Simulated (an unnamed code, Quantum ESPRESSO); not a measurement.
# Quantum ESPRESSO and the unnamed code on the carriers of KI

Aim: do two plane-wave programs agree on the gap, masses and deformation potentials of KI?

Calculated with Quantum ESPRESSO 7.5 and the unnamed code; DFT LDA, scalar-relativistic, plane waves, PseudoDojo norm-conserving pseudopotentials.

## (1) The starting structure

It takes space group Pm-3m (No. 221, cubic). Conventional cell: a = 4.121 Å, b = 4.121 Å, c = 4.121 Å, α = 90.00°, β = 90.00°, γ = 90.00°. Nearest to K lie 8 I at 3.57 Å. I has 8 K at 3.57 Å nearest. Farther neighbours and most contacts between anions are not listed.

## (2) Ground state, Quantum ESPRESSO

The self-consistent density of the unstrained cell, on which its band runs build.

scf.in reads:

```
&control
   calculation = 'scf'
   prefix = 'x'
   outdir = './tmp'
   pseudo_dir = './pseudo'
   tprnfor = .true.
   tstress = .true.
/
&system
   ibrav = 0
   nat = 2
   ntyp = 2
   ecutwfc = 72.0
   occupations = 'fixed'
   nbnd = 10
/
&electrons
   conv_thr = 1.0d-12
   mixing_beta = 0.7
   electron_maxstep = 100
/
ATOMIC_SPECIES
 K      39.0983  K.upf
 I     126.9045  I.upf
CELL_PARAMETERS angstrom
     4.120998031    0.000000000    0.000000000
     0.000000000    4.120998031    0.000000000
     0.000000000    0.000000000    4.120998031
ATOMIC_POSITIONS crystal
 K      0.000000000   0.000000000   0.000000000
 I      0.500000000   0.500000000   0.500000000
K_POINTS automatic
 6 6 6 0 0 0
```

On the command line:

```bash
$ OMP_NUM_THREADS=1 mpirun -n 4 pw.x -nk 4 -in scf.in > scf.out
```

Log:

```text
Program PWSCF v.7.5

     This program is part of the open-source Quantum ESPRESSO suite
     for quantum simulation of materials; please cite
         "P. Giannozzi et al., J. Phys.:Condens. Matter 21 395502 (2009);
         "P. Giannozzi et al., J. Phys.:Condens. Matter 29 465901 (2017);
         "P. Giannozzi et al., J. Chem. Phys. 152 154105 (2020);
     in publications or presentations arising from this work. More details at

     Message from routine setup:
     using ibrav=0 with symmetry is DISCOURAGED, use correct ibrav instead

     G-vector sticks info
     --------------------
     sticks:   dense  smooth     PW     G-vecs:    dense   smooth      PW
     Sum        1389    1389    405                39007    39007    6187

     Using Slab Decomposition

     bravais-lattice index     =            0
     lattice parameter (alat)  =       7.7876  a.u.
     unit-cell volume          =     472.2846 (a.u.)^3
     number of atoms/cell      =            2
     number of atomic types    =            2
     number of electrons       =        16.00
     number of Kohn-Sham states=           10
     kinetic-energy cutoff     =      72.0000  Ry
     charge density cutoff     =     288.0000  Ry
     scf convergence threshold =      1.0E-12
     mixing beta               =       0.7000
     number of iterations used =            8  plain     mixing
     Exchange-correlation= SLA  PW   NOGX NOGC
                           (   1   4   0   0   0   0   0)

     celldm(1)=   7.787558  celldm(2)=   0.000000  celldm(3)=   0.000000
     celldm(4)=   0.000000  celldm(5)=   0.000000  celldm(6)=   0.000000

     crystal axes: (cart. coord. in units of alat)
               a(1) = (   1.000000   0.000000   0.000000 )
               a(2) = (   0.000000   1.000000   0.000000 )
               a(3) = (   0.000000   0.000000   1.000000 )

     reciprocal axes: (cart. coord. in units 2 pi/alat)
               b(1) = (  1.000000  0.000000  0.000000 )
               b(2) = (  0.000000  1.000000  0.000000 )
               b(3) = (  0.000000  0.000000  1.000000 )

     PseudoPot. # 1 for K  read from file:
     ./pseudo/K.upf
     Pseudo is Norm-conserving + core correction, Zval =  9.0
     Using radial grid of 2170 points,  6 beta functions with:
                l(1) =   0
                l(2) =   0
                l(3) =   1
                l(4) =   1
                l(5) =   2
                l(6) =   2

     PseudoPot. # 2 for I  read from file:
     ./pseudo/I.upf
     Pseudo is Norm-conserving + core correction, Zval =  7.0
     Using radial grid of 1182 points,  6 beta functions with:
                l(1) =   0
                l(2) =   0
                l(3) =   1
                l(4) =   1
                l(5) =   2
                l(6) =   2

     atomic species   valence    mass     pseudopotential
     K                 9.00    39.09830     K ( 1.00)
     I                 7.00   126.90450     I ( 1.00)

     48 Sym. Ops., with inversion, found

   Cartesian axes

     site n.     atom                  positions (alat units)
         1        K      tau(   1) = (   0.0000000   0.0000000   0.0000000  )
         2        I      tau(   2) = (   0.5000000   0.5000000   0.5000000  )

     number of k points=    20
                       cart. coord. in units 2pi/alat
        k(    1) = (   0.0000000   0.0000000   0.0000000), wk =   0.0092593
        k(    2) = (   0.0000000   0.0000000   0.1666667), wk =   0.0555556
        k(    3) = (   0.0000000   0.0000000   0.3333333), wk =   0.0555556
        k(    4) = (   0.0000000   0.0000000  -0.5000000), wk =   0.0277778
        k(    5) = (   0.0000000   0.1666667   0.1666667), wk =   0.1111111
        k(    6) = (   0.0000000   0.1666667   0.3333333), wk =   0.2222222
        k(    7) = (   0.0000000   0.1666667  -0.5000000), wk =   0.1111111
        k(    8) = (   0.0000000   0.3333333   0.3333333), wk =   0.1111111
        k(    9) = (   0.0000000   0.3333333  -0.5000000), wk =   0.1111111
        k(   10) = (   0.0000000  -0.5000000  -0.5000000), wk =   0.0277778
        k(   11) = (   0.1666667   0.1666667   0.1666667), wk =   0.0740741
        k(   12) = (   0.1666667   0.1666667   0.3333333), wk =   0.2222222
        k(   13) = (   0.1666667   0.1666667  -0.5000000), wk =   0.1111111
        k(   14) = (   0.1666667   0.3333333   0.3333333), wk =   0.2222222
        k(   15) = (   0.1666667   0.3333333  -0.5000000), wk =   0.2222222
        k(   16) = (   0.1666667  -0.5000000  -0.5000000), wk =   0.0555556
        k(   17) = (   0.3333333   0.3333333   0.3333333), wk =   0.0740741
        k(   18) = (   0.3333333   0.3333333  -0.5000000), wk =   0.1111111
        k(   19) = (   0.3333333  -0.5000000  -0.5000000), wk =   0.0555556
        k(   20) = (  -0.5000000  -0.5000000  -0.5000000), wk =   0.0092593

     Dense  grid:    39007 G-vectors     FFT dimensions: (  45,  45,  45)

     Initial potential from superposition of free atoms

     starting charge      15.9839, renormalised to      16.0000
     Starting wfcs are    9 randomized atomic wfcs +    1 random wfcs

     per-process dynamical memory:    26.5 Mb

     Self-consistent Calculation

     iteration #  1     ecut=    72.00 Ry     beta= 0.70
     Davidson diagonalization with overlap
     ethr =  1.00E-02,  avg # of iterations =  4.7

     Threshold (ethr) on eigenvalues was too large:
     Diagonalizing with lowered threshold

     Davidson diagonalization with overlap
     ethr =  1.47E-04,  avg # of iterations =  5.2

     total energy              =     -86.08028616 Ry
     estimated scf accuracy    <       0.01921481 Ry

     iteration #  2     ecut=    72.00 Ry     beta= 0.70
     Davidson diagonalization with overlap
     ethr =  1.20E-04,  avg # of iterations =  3.2

     total energy              =     -86.08516722 Ry
     estimated scf accuracy    <       0.00226013 Ry

     iteration #  3     ecut=    72.00 Ry     beta= 0.70
     Davidson diagonalization with overlap
     ethr =  1.41E-05,  avg # of iterations =  5.3

     total energy              =     -86.08566338 Ry
     estimated scf accuracy    <       0.00006483 Ry

     iteration #  4     ecut=    72.00 Ry     beta= 0.70
     Davidson diagonalization with overlap
     ethr =  4.05E-07,  avg # of iterations =  4.5

     total energy              =     -86.08570279 Ry
     estimated scf accuracy    <       0.00000244 Ry

     iteration #  5     ecut=    72.00 Ry     beta= 0.70
     Davidson diagonalization with overlap
     ethr =  1.52E-08,  avg # of iterations =  3.2

     total energy              =     -86.08570373 Ry
     estimated scf accuracy    <       0.00000009 Ry

     iteration #  6     ecut=    72.00 Ry     beta= 0.70
     Davidson diagonalization with overlap
     ethr =  5.58E-10,  avg # of iterations =  3.5

     total energy              =     -86.08570374 Ry
     estimated scf accuracy    <       0.00000004 Ry

     iteration #  7     ecut=    72.00 Ry     beta= 0.70
     Davidson diagonalization with overlap
     ethr =  2.28E-10,  avg # of iterations =  2.0

     total energy              =     -86.08570374 Ry
     estimated scf accuracy    <          3.8E-11 Ry

     iteration #  8     ecut=    72.00 Ry     beta= 0.70
     Davidson diagonalization with overlap
     ethr =  2.40E-13,  avg # of iterations =  6.8

     total energy              =     -86.08570374 Ry
     estimated scf accuracy    <          2.9E-11 Ry

     iteration #  9     ecut=    72.00 Ry     beta= 0.70
     Davidson diagonalization with overlap
     ethr =  1.81E-13,  avg # of iterations =  2.6

     End of self-consistent calculation

          k = 0.0000 0.0000 0.0000 (  4945 PWs)   bands (ev):

   -25.2511  -8.9003  -8.9003  -8.9003  -7.8987   3.2881   3.2881   3.2881
     7.0461   8.0068

          k = 0.0000 0.0000 0.1667 (  4873 PWs)   bands (ev):

   -25.2488  -9.0065  -8.8952  -8.8952  -7.7510   2.4670   3.3014   3.3014
     7.6562   8.2239

          k = 0.0000 0.0000 0.3333 (  4869 PWs)   bands (ev):

   -25.2442  -9.1731  -8.8849  -8.8849  -7.4907   1.3453   3.3272   3.3272
     8.6232   8.8525

          k = 0.0000 0.0000-0.5000 (  4918 PWs)   bands (ev):

   -25.2419  -9.2435  -8.8797  -8.8797  -7.3675   0.8958   3.3396   3.3396
     9.2813   9.5347

          k = 0.0000 0.1667 0.1667 (  4881 PWs)   bands (ev):

   -25.2465  -9.0293  -8.9353  -8.8904  -7.6529   2.3955   2.7154   3.3327
     8.1487   8.7813

          k = 0.0000 0.1667 0.3333 (  4876 PWs)   bands (ev):

   -25.2420  -9.1387  -8.9315  -8.8808  -7.4690   1.4785   2.7413   3.3961
     8.8979   9.0376

          k = 0.0000 0.1667-0.5000 (  4874 PWs)   bands (ev):

   -25.2397  -9.1955  -8.9206  -8.8761  -7.3794   1.0633   2.8117   3.4282
     9.0813   9.4545

          k = 0.0000 0.3333 0.3333 (  4877 PWs)   bands (ev):

   -25.2376  -9.0833  -9.0052  -8.8728  -7.4275   1.6841   1.9464   3.5429
     8.2630   9.2209

          k = 0.0000 0.3333-0.5000 (  4864 PWs)   bands (ev):

   -25.2354  -9.0941  -9.0009  -8.8688  -7.4074   1.4382   1.9938   3.6213
     7.8229   9.3408

          k = 0.0000-0.5000-0.5000 (  4844 PWs)   bands (ev):

   -25.2333  -9.0402  -9.0402  -8.8651  -7.4239   1.6542   1.6542   3.7277
     7.2549   9.2460

          k = 0.1667 0.1667 0.1667 (  4860 PWs)   bands (ev):

   -25.2443  -9.0346  -8.9293  -8.9293  -7.5819   2.4212   2.7353   2.7353
     8.8548   9.2600

          k = 0.1667 0.1667 0.3333 (  4878 PWs)   bands (ev):

   -25.2398  -9.1083  -8.9330  -8.9171  -7.4443   1.5981   2.7752   2.8111
     9.3266   9.3923

          k = 0.1667 0.1667-0.5000 (  4874 PWs)   bands (ev):

   -25.2376  -9.1559  -8.9201  -8.9111  -7.3758   1.1976   2.7952   2.9418
     9.3313   9.3762

          k = 0.1667 0.3333 0.3333 (  4889 PWs)   bands (ev):

   -25.2355  -9.0603  -8.9973  -8.9116  -7.3944   1.7819   1.9530   2.9161
     8.5556  10.1439

          k = 0.1667 0.3333-0.5000 (  4868 PWs)   bands (ev):

   -25.2334  -9.0738  -8.9934  -8.9053  -7.3690   1.4893   2.0029   2.9922
     8.1128   9.8189

          k = 0.1667-0.5000-0.5000 (  4896 PWs)   bands (ev):

   -25.2312  -9.0313  -9.0313  -8.9005  -7.3660   1.6504   1.6504   3.0501
     7.6232   9.9532

          k = 0.3333 0.3333 0.3333 (  4875 PWs)   bands (ev):

   -25.2313  -9.0201  -8.9814  -8.9814  -7.3246   1.9654   1.9654   1.9999
     8.9307   9.4343

          k = 0.3333 0.3333-0.5000 (  4850 PWs)   bands (ev):

   -25.2292  -9.0334  -8.9822  -8.9734  -7.2875   1.5910   1.9712   2.0979
     8.6392   9.1981

          k = 0.3333-0.5000-0.5000 (  4824 PWs)   bands (ev):

   -25.2272  -9.0133  -9.0133  -8.9700  -7.2441   1.6417   1.6417   2.0478
     8.5516   9.4279

          k =-0.5000-0.5000-0.5000 (  4776 PWs)   bands (ev):

   -25.2251  -9.0043  -9.0043  -9.0043  -7.1797   1.6366   1.6366   1.6366
     9.2184   9.2184

     highest occupied, lowest unoccupied level (ev):     3.7277    7.0461

!    total energy              =     -86.08570374 Ry
     estimated scf accuracy    <          2.7E-13 Ry

     The total energy is the sum of the following terms:
     one-electron contribution =     -21.08831212 Ry
     hartree contribution      =      15.81165538 Ry
     xc contribution           =     -20.47015433 Ry
     ewald contribution        =     -60.33889267 Ry

     convergence has been achieved in   9 iterations

     Forces acting on atoms (cartesian axes, Ry/au):

     atom    1 type  1   force =     0.00000000    0.00000000    0.00000000
     atom    2 type  2   force =     0.00000000    0.00000000    0.00000000

     Total force =     0.000000     Total SCF correction =     0.000000

     Computing stress (Cartesian axis) and pressure

          total   stress  (Ry/bohr**3)                   (kbar)     P=       -0.04
  -0.00000024   0.00000000   0.00000000           -0.04        0.00        0.00
   0.00000000  -0.00000024   0.00000000            0.00       -0.04        0.00
   0.00000000   0.00000000  -0.00000024            0.00        0.00       -0.04

     Writing all to output data dir ./tmp/x.save/ :
     XML data file, charge density, pseudopotentials, collected wavefunctions

   JOB DONE.
```

The job ended after 5.9 s (4 MPI ranks of Arm Neoverse V1, shared host; peak memory 0.08 GiB).

This step gave:

| Item | Value |
| --- | --- |
| free energy | -1171.2557 eV |
| energy per atom | -585.6278 eV |
| volume per atom | 34.99 Å³ |
| pressure | -0.004 GPa |
| gap on the ground-state mesh | 3.318 eV |

At this level the gap is 3.32 eV on the k-mesh of the self-consistent run, which can miss the band edges.

(Continued in part 2 of 4.)

[Launcher and loader lines and one remark on files are left out of these logs.]

[Logs are printed without paths, hosts, clocks, repeated set-up lines and the standing remarks that a program may print on its own settings, such as how far it seeks lower states.]

[Hosts, paths, dates, database ids (printed as entryN), source tags and the programs' standing remarks are cut or masked in the printed files.]
